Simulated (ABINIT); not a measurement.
Two runs on SrTiO3 (Tausonite).

```xyz
5
Lattice="3.9053 0.0000 0.0000 0.0000 3.9053 0.0000 0.0000 0.0000 3.9053" Properties=species:S:1:pos:R:3 pbc="T T T"
Sr    1.9526    1.9526    1.9526
Ti    0.0000    0.0000    0.0000
O     1.9526    0.0000    0.0000
O     0.0000    1.9526    0.0000
O     0.0000    0.0000    1.9526
```

The cell and positions come from the Crystallography Open Database and are kept as given unless a step says otherwise.

The first (ABINIT, G0W0 on PBE, norm-conserving files, 4×4×4 mesh, 116 bands, screening to 136.1 eV, Godby-Needs plasmon pole) moved the gap on the mesh from 1.91 eV to 3.50 eV.

**Question.** What gap does the second give (ABINIT, QSGW on PBE, norm-conserving files, 4×4×4 mesh, 116 bands, screening to 136.1 eV, Godby-Needs plasmon pole, carried to self-consistency)?

3.70 eV, that is +0.21 eV from the first. Updating levels and orbitals weakens the screening, and without vertex terms the gap overshoots.

The 4×4×4 mesh is coarse for this cell, which bears on the long-range parts of exchange and screening.

This is the ideal cubic cell; many perovskites, halides above all, are cubic only on average, and local tilts or off-centring can widen the gap.

Measured cost of this study's runs, whether or not they are used above (ABINIT, PBE, SrTiO3, 5 atoms, cutoff 38 Ha), all on 8 MPI ranks of Arm Neoverse V2, shared host:

| run | k-mesh | bands | screening cutoff | frequencies | runs | wall time |
| --- | --- | --- | --- | --- | --- | --- |
| SCF | 6×6×6 | – | – | – | 1 | 20 s |
| states at fixed density | 4×4×4 | 124 | – | – | 1 | 1.8 min |
| screening | 4×4×4 | 116 | 5 Ha | plasmon pole | 1 | 27 s |
| G0W0 self-energy | 4×4×4 | 116 | 5 Ha | plasmon pole | 1 | 6.4 s |
| QSGW self-energy, one cycle | 4×4×4 | 116 | 5 Ha | plasmon pole | 9 | 2.8 to 3 min each |
| screening, one cycle | 4×4×4 | 116 | 5 Ha | plasmon pole | 16 | 9.5 to 24 s each |

Each time is that of one step. Some steps read the files of earlier runs, which need not all be listed here.

[Paths, hosts, dates, memory and timing lines, banners, echoed tables and standing remarks are left out of the program output.]

[Logs are printed without paths, hosts, clocks, repeated set-up lines and the standing remarks that a program may print on its own settings, such as how far it seeks lower states.]

[Runs of the session that timed out or met a known fault of the program may be left out.]

[Hosts, paths, dates, database ids (printed as entryN), source tags and the programs' standing remarks are cut or masked in the printed files.]

[G0W0 gaps are taken among the corrected bands and points alone; a level outside them can change the order at an edge.]

[Where the unnamed code stands beside ABINIT at settings called matched, ABINIT's density can come from a denser mesh and the files from another edition; pairs whose starting gaps differed by over 0.03 eV were left out, so agreement reads better than it is.]
